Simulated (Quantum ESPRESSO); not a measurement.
## Bands by layer and vacuum level of trilayer T-ZrS2

Wanted: the bands by layer, the work function or ionisation potential, and valence spectra of trilayer T-ZrS2.

Main program and level: Quantum ESPRESSO 7.5; DFT, PBEsol, plane waves, ultrasoft GBRV pseudopotentials, scalar-relativistic, in the first sound run; inputs show where later runs differ.

### 1. Set-up

The cell holds 9 atoms: 6 S and 3 Zr. Its edges and angles: a = 3.630 Å, b = 3.630 Å, c = 29.616 Å, α = 90.0°, β = 90.0°, γ = 120.0°. It derives from ZrS2. How the cell was made: sheets cut from a layered crystal; 3 sheets. Regions: L1, 1 atom (1 S); L2, 1 atom (1 Zr); L3, 1 atom (1 S); mid, 1 atom (1 Zr); rest, 5 atoms (4 S and 1 Zr). Vacuum lies along c.

### 2. Relaxing the atoms

Levels and vacuum steps follow bond lengths, so the atoms are relaxed first. A dispersion term is on, which sets the spacing of the sheets.

relax.in

```
&control
  calculation = 'relax'
  prefix = 'pes'
  outdir = './tmp'
  pseudo_dir = './pp'
  tprnfor = .true.
  nstep = 45
  forc_conv_thr = 0.00117
/
&system
  ibrav = 0
  nat = 9
  ntyp = 2
  ecutwfc = 40.0
  ecutrho = 200.0
  occupations = 'smearing'
  nbnd = 45
  smearing = 'fd'
  degauss = 0.00147
  vdw_corr = 'dft-d3'
  dftd3_version = 4
/
&electrons
  conv_thr = 5.4e-08
  mixing_beta = 0.3
  electron_maxstep = 120
  mixing_mode = 'local-TF'
/
&ions
/
ATOMIC_SPECIES
S 32.0600 s_pbesol_v1.4.uspp.F.UPF
Zr 91.2240 zr_pbesol_v1.uspp.F.UPF
CELL_PARAMETERS angstrom
 3.629999041 0.000000000 0.000000000
 -1.814999520 3.143671385 0.000000000
 0.000000000 0.000000000 29.615640000
ATOMIC_POSITIONS crystal
S 0.333333333 0.666666667 0.746755431
Zr 0.000000000 0.000000000 0.697530764
S 0.666666667 0.333333333 0.648306098
S 0.333333333 0.666666667 0.549224666
Zr 0.000000000 0.000000000 0.500000000
S 0.666666667 0.333333333 0.450775334
S 0.333333333 0.666666667 0.351693902
Zr 0.000000000 0.000000000 0.302469236
S 0.666666667 0.333333333 0.253244569
K_POINTS automatic
6 6 1 0 0 0
```

Started as:

```console
$ OMP_NUM_THREADS=1 mpirun -n 4 pw.x -nk 4 -in relax.in > relax.out
```

Log:

```text
Program PWSCF v.7.5 starts

     This program is part of the open-source Quantum ESPRESSO suite
     for quantum simulation of materials; please cite
         "P. Giannozzi et al., J. Phys.:Condens. Matter 21 395502 (2009);
         "P. Giannozzi et al., J. Phys.:Condens. Matter 29 465901 (2017);
         "P. Giannozzi et al., J. Chem. Phys. 152 154105 (2020);
          URL
     in publications or presentations arising from this work. More details at

     Parallel version (MPI & OpenMP), running on       4 processor cores
     Number of MPI processes:                 4
     Threads/MPI process:                     1

     MPI processes distributed on     1 nodes
     279045 MiB available memory on the printing compute node when the environment starts

     Current dimensions of program PWSCF are:
     Max number of different atomic species (ntypx) = 10
     Max number of k-points (npk) =  40000
     Max angular momentum in pseudopotentials (lmaxx) =  4
     Message from routine setup:
     using ibrav=0 with symmetry is DISCOURAGED, use correct ibrav instead

     K-points division:     npool     =       4
     Subspace diagonalization in iterative solution of the eigenvalue problem:
     a serial algorithm will be used

     G-vector sticks info
     --------------------
     sticks:   dense  smooth     PW     G-vecs:    dense   smooth      PW
     Sum         649     511    151               109115    77895   12801

     Using Slab Decomposition

     bravais-lattice index     =            0
     lattice parameter (alat)  =       6.8597  a.u.
     unit-cell volume          =    2280.6644 (a.u.)^3
     number of atoms/cell      =            9
     number of atomic types    =            2
     number of electrons       =        72.00
     number of Kohn-Sham states=           45
     kinetic-energy cutoff     =      40.0000  Ry
     charge density cutoff     =     200.0000  Ry
     scf convergence threshold =      5.4E-08
     mixing beta               =       0.3000
     number of iterations used =            8  local-TF  mixing
     energy convergence thresh.=      1.0E-04
     force convergence thresh. =      1.2E-03
     Exchange-correlation= SLA  PW   PSX  PSC
                           (   1   4  10   8   0   0   0)
     nstep                     =           45

     celldm(1)=   6.859704  celldm(2)=   0.000000  celldm(3)=   0.000000
     celldm(4)=   0.000000  celldm(5)=   0.000000  celldm(6)=   0.000000

     crystal axes: (cart. coord. in units of alat)
               a(1) = (   1.000000   0.000000   0.000000 )
               a(2) = (  -0.500000   0.866025   0.000000 )
               a(3) = (   0.000000   0.000000   8.158581 )

     reciprocal axes: (cart. coord. in units 2 pi/alat)
               b(1) = (  1.000000  0.577350 -0.000000 )
               b(2) = (  0.000000  1.154701  0.000000 )
               b(3) = (  0.000000 -0.000000  0.122570 )

     PseudoPot. # 1 for S  read from file:
     ./pp/s_pbesol_v1.4.uspp.F.UPF
     Pseudo is Ultrasoft + core correction, Zval =  6.0
     Generated by new atomic code, or converted to UPF format
     Using radial grid of  907 points,  6 beta functions with:
                l(1) =   0
                l(2) =   0
                l(3) =   1
                l(4) =   1
                l(5) =   2
                l(6) =   2
     Q(r) pseudized with  8 coefficients,  rinner =    1.300   1.300   1.300
                                                       1.300   1.300

     PseudoPot. # 2 for Zr read from file:
     ./pp/zr_pbesol_v1.uspp.F.UPF
     Pseudo is Ultrasoft + core correction, Zval = 12.0
     Generated by new atomic code, or converted to UPF format
     Using radial grid of  887 points,  6 beta functions with:
                l(1) =   0
                l(2) =   0
                l(3) =   1
                l(4) =   1
                l(5) =   2
                l(6) =   2
     Q(r) pseudized with  6 coefficients,  rinner =    1.200   1.200   1.200
                                                       1.200   1.200

     atomic species   valence    mass     pseudopotential
     S                 6.00    32.06000     S ( 1.00)
     Zr               12.00    91.22400     Zr( 1.00)

     12 Sym. Ops., with inversion, found

   Cartesian axes

     site n.     atom                  positions (alat units)
         1        S      tau(   1) = (  -0.0000000   0.5773503   6.0924644  )
         2        Zr     tau(   2) = (   0.0000000   0.0000000   5.6908610  )
         3        S      tau(   3) = (   0.5000000   0.2886751   5.2892576  )
         4        S      tau(   4) = (  -0.0000000   0.5773503   4.4808937  )
         5        Zr     tau(   5) = (   0.0000000   0.0000000   4.0792903  )
         6        S      tau(   6) = (   0.5000000   0.2886751   3.6776869  )
         7        S      tau(   7) = (  -0.0000000   0.5773503   2.8693231  )
         8        Zr     tau(   8) = (   0.0000000   0.0000000   2.4677197  )
         9        S      tau(   9) = (   0.5000000   0.2886751   2.0661162  )

     --------------------------------------------
     DFT-D3 Dispersion Correction (3-body terms):
     --------------------------------------------
       Reference C6 values for interpolation:

         atom   Coordination number   C6
         S          0.000           268.01
         S          0.995           261.99
         S          1.990           251.62
         Zr         0.000          3645.44
         Zr         1.935          1137.36
         Zr         3.911           917.38

       Values used:

         atom   Coordination number  R0_AB[au]  C6      C8
         S          3.170            3.128    251.62  12327.26
         Zr         9.532            3.836    917.38 152111.45
         S          3.246            3.128    251.62  12327.25
         S          3.247            3.128    251.62  12327.25
         Zr         9.556            3.836    917.38 152111.45
         S          3.247            3.128    251.62  12327.25
         S          3.246            3.128    251.62  12327.25
         Zr         9.532            3.836    917.38 152111.45
         S          3.170            3.128    251.62  12327.26

         Molecular C6 ( Ry / a.u.^6 ) =     34456.87

     number of k points=     7  Fermi-Dirac smearing, width (Ry)=  0.0015
                       cart. coord. in units 2pi/alat
        k(    1) = (   0.0000000   0.0000000   0.0000000), wk =   0.0555556
        k(    2) = (   0.0000000   0.1924501   0.0000000), wk =   0.3333333
        k(    3) = (   0.0000000   0.3849002   0.0000000), wk =   0.3333333
[...]
xc contribution           =    -103.24936124 Ry
     ewald contribution        =    1096.69902478 Ry
     DFT-D3 Dispersion         =      -0.17770357 Ry

     convergence has been achieved in  14 iterations

[...]
Forces acting on atoms (cartesian axes, Ry/au):

[...]
Total force =     0.012428     Total SCF correction =     0.000037
     Energy error            =      2.1E-04 Ry
     Gradient error          =      7.1E-03 Ry/Bohr

     number of scf cycles    =   9
     number of bfgs steps    =   8

     energy             old  =    -442.6731370112 Ry
     energy             new  =    -442.6733479832 Ry

     CASE: energy            _new < energy            _old

     new trust radius        =       0.0491967071 bohr
     new conv_thr            =       0.0000000011 Ry

ATOMIC_POSITIONS (crystal)
[...]
S                0.6666666670        0.3333333330        0.4513702846
S                0.3333333330        0.6666666670        0.3530702886
Zr              -0.0000000000        0.0000000000        0.3046903166
S                0.6666666670        0.3333333330        0.2563083952

     XML data file
     NEW-OLD atomic charge density approx. for the potential

[...]
per-process dynamical memory:   145.3 Mb

     Self-consistent Calculation

[...]
total energy              =    -442.67367528 Ry
[...]
iteration #  9     ecut=    40.00 Ry     beta= 0.30
     Davidson diagonalization with overlap
     ethr =  6.67E-11,  avg # of iterations =  3.1

[...]
total cpu time spent up to now is      287.8 secs

     total energy              =    -442.67367527 Ry
     estimated scf accuracy    <       0.00000006 Ry

     iteration # 10     ecut=    40.00 Ry     beta= 0.30
     Davidson diagonalization with overlap
     ethr =  6.67E-11,  avg # of iterations =  2.9

     negative rho (up, down):  1.909E-01 0.000E+00

     total cpu time spent up to now is      289.8 secs

     total energy              =    -442.67367528 Ry
     estimated scf accuracy    <          9.9E-09 Ry

     iteration # 11     ecut=    40.00 Ry     beta= 0.30
     Davidson diagonalization with overlap
     ethr =  1.37E-11,  avg # of iterations =  2.6

     negative rho (up, down):  1.909E-01 0.000E+00

     total cpu time spent up to now is      291.9 secs

     total energy              =    -442.67367526 Ry
     estimated scf accuracy    <       0.00000002 Ry

     iteration # 12     ecut=    40.00 Ry     beta= 0.30
     Davidson diagonalization with overlap
     ethr =  1.37E-11,  avg # of iterations =  2.0

     negative rho (up, down):  1.909E-01 0.000E+00

     total cpu time spent up to now is      293.8 secs

     total energy              =    -442.67367526 Ry
     estimated scf accuracy    <          8.6E-09 Ry

     iteration # 13     ecut=    40.00 Ry     beta= 0.30
     Davidson diagonalization with overlap
     ethr =  1.20E-11,  avg # of iterations =  2.1

     negative rho (up, down):  1.909E-01 0.000E+00

     total cpu time spent up to now is      295.7 secs

     total energy              =    -442.67367526 Ry
     estimated scf accuracy    <          1.7E-09 Ry

     iteration # 14     ecut=    40.00 Ry     beta= 0.30
     Davidson diagonalization with overlap
     ethr =  2.39E-12,  avg # of iterations =  4.0

     negative rho (up, down):  1.909E-01 0.000E+00

     total cpu time spent up to now is      297.8 secs

     total energy              =    -442.67367526 Ry
     estimated scf accuracy    <          1.9E-09 Ry

     iteration # 15     ecut=    40.00 Ry     beta= 0.30
     Davidson diagonalization with overlap
     ethr =  2.39E-12,  avg # of iterations =  1.0

     negative rho (up, down):  1.909E-01 0.000E+00

     total cpu time spent up to now is      299.6 secs

     total energy              =    -442.67367526 Ry
     estimated scf accuracy    <          2.3E-09 Ry

     iteration # 16     ecut=    40.00 Ry     beta= 0.30
     Davidson diagonalization with overlap
     ethr =  2.39E-12,  avg # of iterations =  2.3

     negative rho (up, down):  1.909E-01 0.000E+00

     total cpu time spent up to now is      301.1 secs

     End of self-consistent calculation

          k = 0.0000 0.0000 0.0000 (  9593 PWs)   bands (ev):

[...]
3.2915   3.2915   4.1583   4.3392   4.4597

          k = 0.0000 0.1925 0.0000 (  9702 PWs)   bands (ev):

[...]
4.0613   4.0626   4.4816   4.6882   4.9077

          k = 0.0000 0.3849 0.0000 (  9776 PWs)   bands (ev):

[...]
4.8403   4.8694   5.0500   5.1681   5.2971

          k = 0.0000-0.5774 0.0000 (  9762 PWs)   bands (ev):

[...]
5.1127   5.1165   5.4288   5.4296   5.4351

          k = 0.1667 0.2887 0.0000 (  9741 PWs)   bands (ev):

[...]
4.0507   4.1709   5.1839   5.2645   5.3220

          k = 0.1667 0.4811 0.0000 (  9765 PWs)   bands (ev):

[...]
-9.5715  -9.5354  -2.4221  -2.3546  -2.3184  -1.8212  -1.6542  -1.5065
    -0.8484  -0.7789  -0.7559  -0.6323  -0.4603  -0.3577  -0.2933  -0.2090
    -0.1242   0.3532   0.5159   0.6601   3.3966   3.5108   3.6044   4.6384
     4.7450   4.8517   5.2462   5.2576   5.2700

          k = 0.3333 0.5774 0.0000 (  9735 PWs)   bands (ev):

   -47.0036 -46.9933 -46.9933 -25.1887 -25.1887 -25.1815 -25.1815 -25.1813
   -25.1813 -25.0777 -25.0702 -25.0702  -9.6757  -9.6757  -9.6678  -9.6678
    -9.6299  -9.6299  -1.8786  -1.8786  -1.8079  -1.8079  -1.7620  -1.7079
    -1.7079  -1.6069  -1.4407  -0.3397  -0.3397  -0.2212  -0.2212  -0.2193
    -0.1125  -0.1125   0.0411   0.2513   3.9730   4.0184   4.0694   4.6991
     4.6991   4.8487   4.8487   4.9766   4.9766

     the Fermi energy is     2.1245 ev

!    total energy              =    -442.67367526 Ry
     estimated scf accuracy    <          5.5E-11 Ry
     smearing contrib. (-TS)   =      -0.00000000 Ry
     internal energy E=F+TS    =    -442.67367526 Ry

     The total energy is F=E-TS. E is the sum of the following terms:
     one-electron contribution =   -2919.94876844 Ry
     hartree contribution      =    1470.67901891 Ry
     xc contribution           =    -103.26048398 Ry
     ewald contribution        =    1110.03481398 Ry
     DFT-D3 Dispersion         =      -0.17825573 Ry

     convergence has been achieved in  16 iterations

     negative rho (up, down):  1.909E-01 0.000E+00

     Forces acting on atoms (cartesian axes, Ry/au):

[...]
atom    2 type  2   force =     0.00000000   -0.00000000   -0.00185735
     atom    3 type  1   force =     0.00000000    0.00000000   -0.00815055
     atom    4 type  1   force =     0.00000000    0.00000000    0.00426081
     atom    5 type  2   force =     0.00000000   -0.00000000    0.00000000
     atom    6 type  1   force =     0.00000000    0.00000000   -0.00426081
     atom    7 type  1   force =     0.00000000    0.00000000    0.00815055
     atom    8 type  2   force =     0.00000000    0.00000000    0.00185735
     atom    9 type  1   force =     0.00000000   -0.00000000   -0.00471675

     Total force =     0.014851     Total SCF correction =     0.000021
     Energy error            =      3.3E-04 Ry
     Gradient error          =      8.2E-03 Ry/Bohr

     number of scf cycles    =  10
     number of bfgs steps    =   9

     energy             old  =    -442.6733479832 Ry
     energy             new  =    -442.6736752621 Ry

     CASE: energy            _new < energy            _old

     new trust radius        =       0.0737950606 bohr
     new conv_thr            =       0.0000000018 Ry

ATOMIC_POSITIONS (crystal)
S                0.3333333330        0.6666666670        0.7423730223
Zr              -0.0000000000       -0.0000000000        0.6940909365
S                0.6666666670        0.3333333330        0.6458072732
S                0.3333333330        0.6666666670        0.548
```

It took 8.5 min on 4 MPI ranks of Intel Xeon Platinum 8488C (Sapphire Rapids), shared host; 34 min of CPU time.

Relaxation path:

```
step  energy less that of the first step (eV)  largest force (eV/Å)
   1                                   0.0000                0.1643
   2                                  -0.0016                0.1387
   3                                  -0.0029                0.1108
   4                                  -0.0043                0.0741
   5                                  -0.0055                0.0744
   6                                  -0.0062                0.1057
   7                                  -0.0072                0.1296
   8                                  -0.0089                0.1548
   9                                  -0.0118                0.1822
  10                                  -0.0162                0.2096
  11                                  -0.0229                0.2318
  12                                  -0.0328                0.2539
  13                                  -0.0442                0.2458
  14                                  -0.0510                0.1865
  15                                  -0.0546                0.1262
  16                                  -0.0562                0.0884
  17                                  -0.0575                0.0269
```

The atoms that moved most (Å):

```
atom     dx     dy      dz  length
  S9  0.000  0.000   0.322   0.322
  S1  0.000  0.000  -0.322   0.322
 Zr8  0.000  0.000   0.304   0.304
 Zr2  0.000  0.000  -0.304   0.304
  S3  0.000  0.000  -0.287   0.287
  S7  0.000  0.000   0.287   0.287
  S6  0.000  0.000   0.017   0.017
  S4  0.000  0.000  -0.017   0.017
```

A gap read on the k-mesh alone can miss the band edges.

Numbers from this step:

| Property | Result |
| --- | --- |
| free energy | -6022.9235 eV |
| Fermi energy | 2.188 eV |
| gap on the k-mesh | 0.8947 eV |

The relaxation ends 6.4 meV an atom lower, with a largest force of 0.027 eV/Å.

[end of part 1 of 5]

[Logs are printed without paths, hosts, clocks, repeated set-up lines and the standing remarks that a program may print on its own settings, such as how far it seeks lower states.]

[Hosts, paths, dates, database ids (printed as entryN), source tags and the programs' standing remarks are cut or masked in the printed files.]

[Maps of the electrostatic potential energy from the unnamed code leave out the sawtooth potential of an applied field or a dipole correction, so their vacuum need not be flat; work functions include it.]
